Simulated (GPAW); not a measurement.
# MgO (Periclase): what the settings do to the optical spectrum

Settings are changed, step by step, from a base run on MgO (Periclase). The cell comes from an older database entry, whose edges can differ from later determinations, mostly by under a per cent.

Calculated with GPAW 26.7.0; DFT, LDA, plane-wave PAW (GPAW data sets), scalar-relativistic, RPA, optical limit.

The database entry behind the starting cell differs from later determinations by our own check (about 0.1 % long), so it need not match the best structure at ambient conditions.

## (1) The starting structure

Symmetry: Fm-3m, No. 225, cubic system. Conventional cell: a = 4.217 Å, b = 4.217 Å, c = 4.217 Å, α = 90.00°, β = 90.00°, γ = 90.00°. Nearest to Mg lie 6 O at 2.11 Å. Nearest to O lie 6 Mg at 2.11 Å. Farther neighbours and most contacts between anions are not listed.

Structure file:

```cif
data_structure
_symmetry_space_group_name_H-M 'P 1'
_symmetry_Int_Tables_number 1
_cell_length_a 2.9819
_cell_length_b 2.9819
_cell_length_c 2.9819
_cell_angle_alpha 60.000
_cell_angle_beta 60.000
_cell_angle_gamma 60.000
_cell_volume 18.75
loop_
_atom_site_label
_atom_site_type_symbol
_atom_site_fract_x
_atom_site_fract_y
_atom_site_fract_z
_atom_site_occupancy
Mg1 Mg 0.00000 0.00000 0.00000 1
O2 O 0.50000 0.50000 0.50000 1
```

## (2) Ground state

The self-consistent density comes first; it also tells whether there is a gap, which decides the occupations and the need for a Drude term.

This step: DFT, LDA, plane-wave PAW (GPAW data sets), scalar-relativistic, ground state (GPAW 26.7.0).

Contents of gs.py:

```python
from ase import Atoms
from ase.dft.bandgap import bandgap
from gpaw import GPAW, PW, FermiDirac

atoms = Atoms(['Mg', 'O'],
              cell=[[0.000000000000, 2.108500000000, 2.108500000000],
                    [2.108500000000, 0.000000000000, 2.108500000000],
                    [2.108500000000, 2.108500000000, 0.000000000000]],
              scaled_positions=[[0.000000000000, 0.000000000000, 0.000000000000],
                                [0.500000000000, 0.500000000000, 0.500000000000]],
              pbc=[True, True, True])
atoms.calc = GPAW(mode=PW(500), xc='LDA', kpts={'size': (9, 9, 9), 'gamma': True},
                  occupations=FermiDirac(0.05), maxiter=150, txt='gs.txt')
print('energy (eV)', atoms.get_potential_energy())
print('Fermi level (eV)', atoms.calc.get_fermi_level())
print('valence electrons', atoms.calc.get_number_of_electrons())
print('gap (eV)', bandgap(atoms.calc, output=None)[0])
print('direct gap (eV)', bandgap(atoms.calc, direct=True, output=None)[0])
atoms.calc.write('gs.gpw')
```

Launch:

```sh
OMP_NUM_THREADS=1 python gs.py
```

Numbers of over 12 decimals in the logs are rounded to 6 here.

What it wrote:

```text
__  _  _
 | _ |_)|_||  |
 |__||  | ||/\| - 26.7.0

Versions:
  Python: 3.12.14
  ASE:    3.29.0
  Numpy:  2.5.5
  Scipy:  1.18.1
  Libxc:  7.0.0

Input parameters:
  mode=PW(ecut=500.0),
  kpts=MonkhorstPack(size=(9, 9, 9), gamma=True),
  maxiter=150,
  occupations=Occupations(name='fermi-dirac', width=0.05, fixmagmom=False),
  xc=XC(name='LDA')

Diagonalizing LCAO Hamiltonian
Converting LCAO to pw mode

[...]
|          1 |       -34.499 |     2.000 |
|          2 |       -34.499 |     2.000 |
[...]
|         10 |        28.455 |     0.000 |
|         11 |        28.455 |     0.000 |

Gap: 4.653 eV
Transition (v -> c):
  (s=0, k=0, n=7, [0.00, 0.00, 0.00]) -> (s=0, k=0, n=8, [0.00, 0.00, 0.00])
No difference between direct/indirect transitions

--- standard output ---
energy (eV) -13.140805
Fermi level (eV) 5.422701
valence electrons 16.0
gap (eV) 4.652817
direct gap (eV) 4.652817
[key lines of the parts left out:]
Converged in 8 steps
Free energy:     -13.140805
dipole moment: (-6.096018, -6.096018, -6.096018)  # |e|*Ang
```

Run time: 4.6 s. Hardware: 1 thread of Arm Neoverse V1, shared host; peak memory 0.13 GiB.

Read-outs, printed or worked out from the files:

| Item | Value |
| --- | --- |
| energy | -13.14 eV |
| Fermi energy | 5.423 eV |
| gap on the k-mesh | 4.653 eV |
| direct gap on the mesh | 4.653 eV |
| electrons | 16 |

There is a gap, 4.65 eV on this mesh (points off the mesh can give less), so no carriers' term is needed.

## (3) Bands for the response

At the fixed density, many empty bands are solved on the mesh of the response, since the spectrum sums over them.

This step: DFT, LDA, plane-wave PAW (GPAW data sets), scalar-relativistic, bands at fixed density (GPAW 26.7.0).

Contents of nscf.py:

```python
from ase.dft.bandgap import bandgap
from gpaw import GPAW, FermiDirac

calc = GPAW('gs.gpw').fixed_density(kpts={'size': (16, 16, 16), 'gamma': True}, nbands=27, convergence={'bands': 21},
                                    occupations=FermiDirac(0.001), txt='nscf.txt')
print('gap (eV)', bandgap(calc, output=None)[0])
print('direct gap (eV)', bandgap(calc, direct=True, output=None)[0])
print('top band over the Fermi level (eV)', min(calc.get_eigenvalues(kpt=k)[20] for k in range(len(calc.get_ibz_k_points()))) - calc.get_fermi_level())
calc.write('full.gpw', mode='all')
```

Launch:

```sh
OMP_NUM_THREADS=1 python nscf.py
```

What it wrote:

```text
Diagonalizing LCAO Hamiltonian
Converting LCAO to pw mode
convergence criteria:
- Maximum integral of absolute [eigenst]ate change: 4e-08 eV^2 / valence electron
maximum number of iterations: 150

SCF iterations
|iter     |      energy | eigst |  dens |
|iter:   1||             | +2.95 |       |
|iter:   2||             | +1.01 |       |
|iter:   3||             | -1.06 |       |
|iter:   4||             | -3.12 |       |
|iter:   5||             | -4.97 |       |
|iter:   6||             | -6.87 |       |
|iter:   7||             | -7.83c|       |
SCF steps: 7
  __  _  _
 | _ |_)|_||  |
 |__||  | ||/\| - 26.7.0

Versions:
  Python: 3.12.14
  ASE:    3.29.0
  Numpy:  2.5.5
  Scipy:  1.18.1
  Libxc:  7.0.0

Input parameters:
  mode=PW(ecut=500.0),
  convergence={'bands': 21},
  gpts=array([16, 16, 16]),
  kpts=MonkhorstPack(size=(16, 16, 16), gamma=True),
  maxiter=150,
  nbands=27,
  occupations=Occupations(name='fermi-dirac', width=0.001, fixmagmom=False),
  parallel={},
  xc=XC(name='LDA')

--- standard output ---
gap (eV) 4.644345
direct gap (eV) 4.652817
top band over the Fermi level (eV) 34.361203
```

Wall time 23 s (1 thread); peak memory 0.17 GiB.

Read-outs, printed or worked out from the files:

| Quantity | Value |
| --- | --- |
| gap on the k-mesh | 4.644 eV |

## (4) Dielectric function, RPA

Local fields let the induced charge screen the field inside the cell, which as a rule lowers ε, most along directions where the density is uneven.

This step: DFT, LDA, plane-wave PAW (GPAW data sets), scalar-relativistic, RPA, optical limit (GPAW 26.7.0).

Contents of df.py:

```python
from gpaw.response.df import DielectricFunction

df = DielectricFunction('full.gpw', frequencies={'type': 'nonlinear', 'domega0': 0.03, 'omega2': 8},
                        ecut=50,
                        eta=0.1,
                        nbands=21,
                        txt='df.txt')
for direction in ['x']:
    df.get_dielectric_function(xc='RPA', direction=direction, filename=f'df_{direction}.csv')
```

Launch:

```sh
OMP_NUM_THREADS=1 python df.py
```

What it wrote:

```text
Using integrator: PointIntegrator
NonLinearFrequencyDescriptor(from 0.000 to 114.687 eV, 552 points)
Nonperiodic BCs:  [False False False]
Using integrator: PointIntegrator
NonLinearFrequencyDescriptor(from 0.000 to 114.687 eV, 552 points)
Nonperiodic BCs:  [False False False]

Calculating chi0 body with:
    Ground state adapter containing:
    Number of spins: 1
    Number of kpoints: 4096
    Number of irreducible kpoints: 145
    Number of completely occupied states: 8
    Number of partially occupied states: 8

    Linear response parametrization:
    q_c: [0.0, 0.0, 0.0]
[...]
Calculating chi0 optical extensions with:
    Ground state adapter containing:
    Number of spins: 1
    Number of kpoints: 4096
    Number of irreducible kpoints: 145
    Number of completely occupied states: 8
    Number of partially occupied states: 8

    Linear response parametrization:
    Number of frequency points: 552
    Planewave cutoff: 50.0
    Number of bands: 21
    Number of planewaves: 15
    Broadening (eta): 0.1
Integrating chi0 head and wings.

Symmetries of q_c:
    Direct symmetries (Uq -> q): 48
    Indirect symmetries (TUq -> q): 0
In total 48 allowed symmetries.

145 groups of equivalent kpoints. 96.4599609375% reduction.

Integral kind: spectral function wings
```

It took 5.9 s on 1 thread; peak memory 0.2 GiB.

This step gave:

* electronic dielectric constant ε∞, mean over x, y and z (by symmetry where fewer were run): 3.115
* main peak of Im epsilon, first axis: 11.05 eV
* centre of weight of the strongest loss peak in the window: 23.36 eV

The Im ε, E ∥ x has structure finer than the step of the table below, so its rows give means over 1 eV, whole bins alone (the curve runs from 0 to 29.9 eV). Peaks (eV: height): 5.6: 1.35, 8.4: 3.55, 11.0: 4.75, 15.2: 2.91, 17.8: 2.65.

Values under the direct gap are tails of Lorentzian lines. The Im ε, E ∥ x by photon energy; means over each step:

photon energy (eV), Im ε, E ∥ x and a bar:
```
        1       0.00 
        2       0.01 
        3       0.02 
        4       0.05 
        5       0.54 ####
        6       1.09 ########
        7       1.36 ##########
        8       2.34 #################
        9       3.21 ########################
       10       2.98 ######################
       11       4.09 ##############################
       12       2.59 ###################
       13       2.01 ###############
       14       1.95 ##############
       15       2.58 ###################
       16       2.36 #################
       17       2.14 ################
       18       2.29 #################
       19       1.15 ########
       20       0.77 ######
       21       0.93 #######
       22       0.61 ####
       23       0.47 ###
       24       0.38 ###
       25       0.29 ##
       26       0.25 ##
       27       0.21 ##
       28       0.23 ##
       29       0.19 #
```

## (5) Long-range kernel, α = 0.2 with scissors of 1.5 eV

The long-range kernel −α/q² adds an attraction of electron and hole with one typed parameter; it suits continuum excitons, not bound series.

This step: DFT, LDA, plane-wave PAW (GPAW data sets), scalar-relativistic, linear-response TDDFT with the long-range kernel, α = 0.2, optical limit (GPAW 26.7.0).

df.py: that of step 4 with these lines changed.

```diff
@@ -6,4 +6,5 @@
                         nbands=21,
+                        eshift=1.5,
                         txt='df.txt')
 for direction in ['x']:
-    df.get_dielectric_function(xc='RPA', direction=direction, filename=f'df_{direction}.csv')
+    df.get_dielectric_function(xc='LR0.2', direction=direction, filename=f'df_{direction}.csv')
```

Launch:

```sh
OMP_NUM_THREADS=1 python df.py
```

What it wrote:

```text
Using integrator: PointIntegrator
NonLinearFrequencyDescriptor(from 0.000 to 114.687 eV, 552 points)
Nonperiodic BCs:  [False False False]
Using integrator: PointIntegrator
NonLinearFrequencyDescriptor(from 0.000 to 114.687 eV, 552 points)
Nonperiodic BCs:  [False False False]

Calculating chi0 body with:
    Ground state adapter containing:
    Number of spins: 1
    Number of kpoints: 4096
    Number of irreducible kpoints: 145
    Number of completely occupied states: 8
    Number of partially occupied states: 8

    Linear response parametrization:
    q_c: [0.0, 0.0, 0.0]
[...]
Calculating chi0 optical extensions with:
    Ground state adapter containing:
    Number of spins: 1
    Number of kpoints: 4096
    Number of irreducible kpoints: 145
    Number of completely occupied states: 8
    Number of partially occupied states: 8

    Linear response parametrization:
    Number of frequency points: 552
    Planewave cutoff: 50.0
    Number of bands: 21
    Number of planewaves: 15
    Broadening (eta): 0.1
Integrating chi0 head and wings.

Symmetries of q_c:
    Direct symmetries (Uq -> q): 48
    Indirect symmetries (TUq -> q): 0
In total 48 allowed symmetries.

145 groups of equivalent kpoints. 96.4599609375% reduction.

Integral kind: spectral function wings
```

Elapsed: 5.9 s, on 1 thread; peak memory 0.2 GiB.

Numbers from this step:

```
electronic dielectric constant ε∞, mean over x, y and z (by symmetry where fewer were run) : 2.921
main peak of Im epsilon, first axis                                                        : 12.51 eV
centre of weight of the strongest loss peak in the window                                  : 24.93 eV
```

The Im ε has structure finer than the step of the table below, so its rows give means over 1 eV, whole bins alone (the curve runs from 0 to 29.9 eV). Peaks (eV: height): base run 5.6: 1.35, 8.4: 3.55, 11.0: 4.75, 15.2: 2.91, 17.8: 2.65; long-range kernel, α = 0.2 with scissors of 1.5 eV 7.1: 1.42, 7.9: 1.58, 9.9: 3.90, 12.5: 4.85, 16.6: 2.90.

The runs together. Table of Im ε by photon energy; means over each step:

| photon energy (eV) | base run | long-range kernel, α = 0.2 with scissors of 1.5 eV |
| --- | --- | --- |
| 1 | 0.00455 | 0.00289 |
| 2 | 0.0102 | 0.00620 |
| 3 | 0.0196 | 0.0106 |
| 4 | 0.0508 | 0.0175 |
| 5 | 0.539 | 0.0327 |
| 6 | 1.09 | 0.242 |
| 7 | 1.36 | 0.882 |
| 8 | 2.34 | 1.35 |
| 9 | 3.21 | 1.88 |
| 10 | 2.98 | 3.38 |
| 11 | 4.09 | 3.12 |
| 12 | 2.59 | 3.87 |
| 13 | 2.01 | 3.40 |
| 14 | 1.95 | 2.24 |
| 15 | 2.58 | 1.88 |
| 16 | 2.36 | 2.24 |
| 17 | 2.14 | 2.56 |
| 18 | 2.29 | 2.22 |
| 19 | 1.15 | 2.26 |
| 20 | 0.769 | 1.61 |
| 21 | 0.933 | 0.822 |
| 22 | 0.614 | 0.865 |
| 23 | 0.472 | 0.753 |
| 24 | 0.378 | 0.536 |
| 25 | 0.292 | 0.401 |
| 26 | 0.247 | 0.321 |
| 27 | 0.210 | 0.270 |
| 28 | 0.230 | 0.220 |
| 29 | 0.186 | 0.224 |

ε∞ goes from 3.11 to 2.92, the main peak goes from 11.1 to 12.5 eV and the centre of weight of the strongest loss peak goes from 23.4 to 24.9 eV, at about the same cost with the bands' step included (this step alone took 5.9 s, against 5.9 s). Kernel and scissors change together here, so their effects are mixed.

## (6) Scissors of 1 eV

The gap is opened by hand; the transitions move up and the static response falls.

This step: DFT, LDA, plane-wave PAW (GPAW data sets), scalar-relativistic, RPA, optical limit (GPAW 26.7.0).

Contents of df.py:

```python
from gpaw.response.df import DielectricFunction

df = DielectricFunction('full.gpw', frequencies={'type': 'nonlinear', 'domega0': 0.03, 'omega2': 8},
                        ecut=50,
                        eta=0.1,
                        nbands=21,
                        eshift=1,
                        txt='df.txt')
for direction in ['x']:
    df.get_dielectric_function(xc='RPA', direction=direction, filename=f'df_{direction}.csv')
```

Launch:

```sh
OMP_NUM_THREADS=1 python df.py
```

What it wrote:

```text
Using integrator: PointIntegrator
NonLinearFrequencyDescriptor(from 0.000 to 114.687 eV, 552 points)
Nonperiodic BCs:  [False False False]
Using integrator: PointIntegrator
NonLinearFrequencyDescriptor(from 0.000 to 114.687 eV, 552 points)
Nonperiodic BCs:  [False False False]

Calculating chi0 body with:
    Ground state adapter containing:
    Number of spins: 1
    Number of kpoints: 4096
    Number of irreducible kpoints: 145
    Number of completely occupied states: 8
    Number of partially occupied states: 8

    Linear response parametrization:
    q_c: [0.0, 0.0, 0.0]
[...]
Calculating chi0 optical extensions with:
    Ground state adapter containing:
    Number of spins: 1
    Number of kpoints: 4096
    Number of irreducible kpoints: 145
    Number of completely occupied states: 8
    Number of partially occupied states: 8

    Linear response parametrization:
    Number of frequency points: 552
    Planewave cutoff: 50.0
    Number of bands: 21
    Number of planewaves: 15
    Broadening (eta): 0.1
Integrating chi0 head and wings.

Symmetries of q_c:
    Direct symmetries (Uq -> q): 48
    Indirect symmetries (TUq -> q): 0
In total 48 allowed symmetries.

145 groups of equivalent kpoints. 96.4599609375% reduction.

Integral kind: spectral function wings
```

It took 5.9 s on 1 thread; peak memory 0.2 GiB.

Numbers from this step:

```
electronic dielectric constant ε∞, mean over x, y and z (by symmetry where fewer were run) : 2.938
main peak of Im epsilon, first axis                                                        : 12.05 eV
centre of weight of the strongest loss peak in the window                                  : 24.47 eV
```

The Im ε has structure finer than the step of the table below, so its rows give means over 1 eV, whole bins alone (the curve runs from 0 to 29.9 eV). Peaks (eV: height): base run 5.6: 1.35, 8.4: 3.55, 11.0: 4.75, 15.2: 2.91, 17.8: 2.65; scissors of 1 eV 6.6: 1.31, 9.4: 3.55, 12.0: 4.74, 16.2: 2.93, 18.9: 2.64.

The runs together. Im ε against photon energy; means over each step:

| photon energy (eV) | base run | scissors of 1 eV |
| --- | --- | --- |
| 1 | 0.00455 | 0.00319 |
| 2 | 0.0102 | 0.00690 |
| 3 | 0.0196 | 0.0120 |
| 4 | 0.0508 | 0.0210 |
| 5 | 0.539 | 0.0520 |
| 6 | 1.09 | 0.540 |
| 7 | 1.36 | 1.09 |
| 8 | 2.34 | 1.36 |
| 9 | 3.21 | 2.34 |
| 10 | 2.98 | 3.21 |
| 11 | 4.09 | 2.98 |
| 12 | 2.59 | 4.09 |
| 13 | 2.01 | 2.59 |
| 14 | 1.95 | 2.02 |
| 15 | 2.58 | 1.96 |
| 16 | 2.36 | 2.58 |
| 17 | 2.14 | 2.37 |
| 18 | 2.29 | 2.15 |
| 19 | 1.15 | 2.30 |
| 20 | 0.769 | 1.16 |
| 21 | 0.933 | 0.772 |
| 22 | 0.614 | 0.938 |
| 23 | 0.472 | 0.618 |
| 24 | 0.378 | 0.475 |
| 25 | 0.292 | 0.379 |
| 26 | 0.247 | 0.294 |
| 27 | 0.210 | 0.248 |
| 28 | 0.230 | 0.211 |
| 29 | 0.186 | 0.230 |

ε∞ goes from 3.11 to 2.94, the main peak goes from 11.1 to 12.1 eV and the centre of weight of the strongest loss peak goes from 23.4 to 24.5 eV, at about the same cost with the bands' step included (this step alone took 5.9 s, against 5.9 s).

(Continued in part 2 of 2.)

[Machine, clock and banner lines and Python warnings are left out of the logs.]

[Logs are printed without paths, hosts, clocks, repeated set-up lines and the standing remarks that a program may print on its own settings, such as how far it seeks lower states.]

[Hosts, paths, dates, database ids (printed as entryN), source tags and the programs' standing remarks are cut or masked in the printed files.]
